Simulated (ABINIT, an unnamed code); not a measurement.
# CsCaH3 (Pm-3m): changed settings of a GW run in ABINIT, part 2 of 2

A base run on CsCaH3 (Pm-3m), then changed inputs.

ABINIT 10.8.3.22 (patched build); LDA and many-body steps on it, plane waves. Known limits of the many-body steps: not at the basis limit; no spin-orbit coupling; coarse k mesh.

So far. Step 2 (Screening, 2×2×2 mesh, 76 bands, screening to 114.3 eV): Local fields lower ε∞ by 11 %. On a Γ-centred mesh this coarse the value itself is usually too large, while a short band sum pulls it down. Step 3 (Base): The gap on the mesh goes from 2.81 eV to 5.09 eV, a correction of +2.28 eV.

### Step 4. Scissors in G

Level of this step: G0W0 on LDA, plane waves, norm-conserving pseudopotentials (ABINIT).

run.abi

```
acell 3*1.0 Angstrom
rprim 
  4.621186000000 0.000000000000 0.000000000000
  0.000000000000 4.621186000000 0.000000000000
  0.000000000000 0.000000000000 4.621186000000
ntypat 3
znucl 55 20 1
natom 5
typat 1 2 3 3 3
xred 
  0.000000000000 0.000000000000 0.000000000000
  0.500000000000 0.500000000000 0.500000000000
  0.500000000000 0.000000000000 0.500000000000
  0.000000000000 0.500000000000 0.500000000000
  0.500000000000 0.500000000000 0.000000000000
pp_dirpath "pseudos"
pseudos "Cs.upf, Ca.upf, H.upf"
ecut 31
ngkpt 2 2 2
nshiftk 1
shiftk 0 0 0
kptopt 1
chksymbreak 0
istwfk *1
occopt 1
irdwfk 1
optdriver 4
nband 76
gwcalctyp 0
ecutsigx 31
symsigma 1
nkptgw 2
kptgw 
  0.5000000000 0.5000000000 0.0000000000
  0.0000000000 0.0000000000 0.0000000000
bdgw 
  10 14
  10 14
ecuteps 4.2
irdscr 1
ppmodel 1
mbpt_sciss 0.5 eV
indata_prefix "in"
outdata_prefix "out"
tmpdata_prefix "tmp"
```

The run is started by

```console
$ abinit run.abi > log
```

Output:

```text
.Version 10.8.3.22 of ABINIT. v10.8.2 released Aug 2026.

 Symmetries : space group Pm -3 m (#221); Bravais cP (primitive cubic)
[... echo of the input left out ...]
== DATASET  1 ==================================================================
-   mpi_nproc: 1, omp_nthreads: -1 (-1 if OMP is not activated)

--- !DatasetInfo
iteration_state: {dtset: 1, }
dimensions: {natom: 5, nkpt: 4, mband: 76, nsppol: 1, nspinor: 1, nspden: 1, mpw: 5520, }
cutoff_energies: {ecut:  31.0, pawecutdg:  -1.0, }
electrons: {nelect:   2.20000000E+01, charge:   0.00000000E+00, occopt:   1.00000000E+00, tsmear:   1.00000000E-02, }

 SIGMA: Calculation of the GW corrections

 Based on a program developped by R.W. Godby, V. Olevano, G. Onida, and L. Reining.
 Incorporated in ABINIT by V. Olevano, G.-M. Rignanese, and M. Torrent.
.Using double precision arithmetic ; gwpc =  8

[... cell and pseudopotentials left out ...]
--------------------------------------------------------------------------------

 ==== K-mesh for the wavefunctions ====
 Number of points in the irreducible wedge :     4
[... list of points left out ...]
 Together with 48 symmetry operations and time-reversal symmetry
 yields     8 points in the full Brillouin Zone.

 ==== Q-mesh for screening function ====
 Number of points in the irreducible wedge :     4
[... list of points left out ...]
 Together with 48 symmetry operations and time-reversal symmetry
 yields     8 points in the full Brillouin Zone.

 vcoul_init : cutoff-mode = AUXILIARY_FUNCTION
 q-points for optical limit:   1
     1)      0.000010    0.000020    0.000030
 setmesh: FFT mesh size selected  =    45x   45x   45
          total number of points  =        91125

 Number of electrons calculated from density =   22.0000; Expected =   22.0000
[...]
max omega for Sigma on real axis  [eV]           0.00
 zcut for avoiding poles [eV]                     0.10
 scissor energy [eV]                              0.50

 EPSILON^-1 parameters (SCR file):
 dimension of the eps^-1 matrix on file            257
 dimension of the eps^-1 matrix used               257
 number of plane-waves for wavefunctions          5449
 number of bands                                    76
 number of q-points in IBZ                           4
 number of frequencies                               2
 number of real frequencies                          1
 number of imag frequencies                          1

 matrix elements of self-energy operator (all in [eV])

 Perturbative Calculation

--- !SelfEnergy_ee
iteration_state: {dtset: 1, }
kpoint     : [   0.500,    0.500,    0.000, ]
spin       : 1
KS_gap     :    2.810
QP_gap     :    5.151
Delta_QP_KS:    2.341
data: !SigmaeeData |
     Band     E0 <VxcDFT>   SigX SigC(E0)      Z dSigC/dE  Sig(E)    E-E0       E
       10   1.393 -10.765 -14.152   2.200   0.782  -0.279 -11.693  -0.927   0.466
       11   1.393 -10.765 -14.152   2.200   0.782  -0.279 -11.693  -0.927   0.466
       12   4.203  -8.802  -3.896  -3.292   0.821  -0.218  -7.388   1.414   5.617
[...]
--- !SelfEnergy_ee
iteration_state: {dtset: 1, }
kpoint     : [   0.000,    0.000,    0.000, ]
spin       : 1
KS_gap     :    6.031
QP_gap     :    9.223
Delta_QP_KS:    3.192
data: !SigmaeeData |
     Band     E0 <VxcDFT>   SigX SigC(E0)      Z dSigC/dE  Sig(E)    E-E0       E
[...]
13   6.757 -12.781  -5.761  -4.052   0.797  -0.255 -10.315   2.466   9.223
       14   6.757 -12.781  -5.761  -4.052   0.797  -0.255 -10.315   2.466   9.223

== END DATASET(S) ==============================================================
================================================================================

 -outvars: echo values of variables after computation  --------
           etotal      0.0000000000E+00
            nband          76
             nkpt           4
          spgroup         221
 [... the other variables as echoed above ...]

 Calculation completed.
```

Hardware: 1 MPI rank of Arm Neoverse V1, shared host.

This step gave:

```
G0W0 gap on the points computed              : 5.151 eV
starting gap on the mesh                     : 2.810 eV
k of the valence top                         : 0.5, 0.5, 0
k of the conduction bottom                   : 0.5, 0.5, 0
Z at the valence top                         : 0.782
Z at the conduction bottom                   : 0.821
least direct G0W0 gap on the computed points : 5.151 eV
```

### Step 5. Exchange cutoff of one hartree

run.abi, as its differences from that of step 4:

```diff
@@ -29,3 +29,3 @@
 gwcalctyp 0
-ecutsigx 31
+ecutsigx 1
 symsigma 1
@@ -41,3 +41,2 @@
 ppmodel 1
-mbpt_sciss 0.5 eV
 indata_prefix "in"
```

The run is started by

```console
$ abinit run.abi > log
```

Output:

```text
.Version 10.8.3.22 of ABINIT. v10.8.2 released Aug 2026.

 Symmetries : space group Pm -3 m (#221); Bravais cP (primitive cubic)
[... echo of the input left out ...]
== DATASET  1 ==================================================================
-   mpi_nproc: 1, omp_nthreads: -1 (-1 if OMP is not activated)

--- !DatasetInfo
iteration_state: {dtset: 1, }
dimensions: {natom: 5, nkpt: 4, mband: 76, nsppol: 1, nspinor: 1, nspden: 1, mpw: 5520, }
cutoff_energies: {ecut:  31.0, pawecutdg:  -1.0, }
electrons: {nelect:   2.20000000E+01, charge:   0.00000000E+00, occopt:   1.00000000E+00, tsmear:   1.00000000E-02, }

 SIGMA: Calculation of the GW corrections

 Based on a program developped by R.W. Godby, V. Olevano, G. Onida, and L. Reining.
 Incorporated in ABINIT by V. Olevano, G.-M. Rignanese, and M. Torrent.
.Using double precision arithmetic ; gwpc =  8

[... cell and pseudopotentials left out ...]
--------------------------------------------------------------------------------

 ==== K-mesh for the wavefunctions ====
 Number of points in the irreducible wedge :     4
[... list of points left out ...]
 Together with 48 symmetry operations and time-reversal symmetry
 yields     8 points in the full Brillouin Zone.

 ==== Q-mesh for screening function ====
 Number of points in the irreducible wedge :     4
[... list of points left out ...]
 Together with 48 symmetry operations and time-reversal symmetry
 yields     8 points in the full Brillouin Zone.

 vcoul_init : cutoff-mode = AUXILIARY_FUNCTION
 q-points for optical limit:   1
     1)      0.000010    0.000020    0.000030
 setmesh: FFT mesh size selected  =    25x   25x   25
          total number of points  =        15625

 Number of electrons calculated from density =   22.0000; Expected =   22.0000
[...]
number of omega for Sigma on real axis              0
 max omega for Sigma on real axis  [eV]           0.00
 zcut for avoiding poles [eV]                     0.10

 EPSILON^-1 parameters (SCR file):
 dimension of the eps^-1 matrix on file            257
 dimension of the eps^-1 matrix used                27
 number of plane-waves for wavefunctions          5449
 number of bands                                    76
 number of q-points in IBZ                           4
 number of frequencies                               2
 number of real frequencies                          1
 number of imag frequencies                          1

 matrix elements of self-energy operator (all in [eV])

 Perturbative Calculation

--- !SelfEnergy_ee
iteration_state: {dtset: 1, }
kpoint     : [   0.500,    0.500,    0.000, ]
spin       : 1
KS_gap     :    2.810
QP_gap     :    4.743
Delta_QP_KS:    1.933
data: !SigmaeeData |
     Band     E0 <VxcDFT>   SigX SigC(E0)      Z dSigC/dE  Sig(E)    E-E0       E
       10   1.393 -10.765 -12.329   2.246   0.812  -0.232 -10.212   0.554   1.947
       11   1.393 -10.765 -12.329   2.246   0.812  -0.232 -10.212   0.554   1.947
       12   4.203  -8.802  -2.429  -3.352   0.823  -0.215  -6.315   2.486   6.690
[...]
--- !SelfEnergy_ee
iteration_state: {dtset: 1, }
kpoint     : [   0.000,    0.000,    0.000, ]
spin       : 1
KS_gap     :    6.031
QP_gap     :   10.896
Delta_QP_KS:    4.864
data: !SigmaeeData |
     Band     E0 <VxcDFT>   SigX SigC(E0)      Z dSigC/dE  Sig(E)    E-E0       E
[...]
13   6.757 -12.781  -1.968  -4.055   0.804  -0.245  -7.351   5.430  12.187
       14   6.757 -12.781  -1.968  -4.055   0.804  -0.245  -7.351   5.430  12.187

== END DATASET(S) ==============================================================
================================================================================

 -outvars: echo values of variables after computation  --------
           etotal      0.0000000000E+00
            nband          76
             nkpt           4
          spgroup         221
 [... the other variables as echoed above ...]

 Calculation completed.
```

The run ended normally, though the input holds a fault or crude settings.

The fault put into this input: exchange cutoff of one hartree. It printed a gap of 4.74 eV, an artefact of the input.

### Step 6. The runs together

| run | mesh | bands | screening cutoff (eV) | DFT gap (eV) | gap on the mesh (eV) | direct (eV) | ε∞ used |
| --- | --- | --- | --- | --- | --- | --- | --- |
| base | 2×2×2 | 76 | 114.3 | 2.810 | 5.088 | 5.088 | 4.33 |
| scissors in G | 2×2×2 | 76 | 114.3 | 2.810 | 5.151 | 5.151 | 4.33 |

### Step 7. Results

```yaml
base: 5.088 eV
scissors_in_g: 5.151 eV
known_limits: not at the basis limit; no spin-orbit coupling; coarse k mesh
```

Scissors in G: +0.063 eV against base (keys changed: mbpt_sciss). Bands and cutoff are finite, so the gap is not at the basis limit. The miss can reach some tenths of an eV and take either sign; the mesh is an error of its own. In the G0W0 runs levels were corrected at 2 k points alone, so a gap called «on the mesh» is the least over those, and an edge elsewhere would be missed. The 2×2×2 mesh is coarse for this cell, which bears on the long-range parts of exchange and screening. This is the ideal cubic cell; many perovskites, halides above all, are cubic only on average, and local tilts or off-centring can widen the gap. The many-body steps are scalar-relativistic: spin-orbit coupling is not in them.

[Paths, hosts, dates, memory and timing lines, banners, echoed tables and standing remarks are left out of the program output.]

[Logs are printed without paths, hosts, clocks, repeated set-up lines and the standing remarks that a program may print on its own settings, such as how far it seeks lower states.]

[Runs of the session that timed out or met a known fault of the program may be left out.]

[Hosts, paths, dates, database ids (printed as entryN), source tags and the programs' standing remarks are cut or masked in the printed files.]

[G0W0 gaps are taken among the corrected bands and points alone; a level outside them can change the order at an edge.]

[Where the unnamed code stands beside ABINIT at settings called matched, ABINIT's density can come from a denser mesh and the files from another edition; pairs whose starting gaps differed by over 0.03 eV were left out, so agreement reads better than it is.]
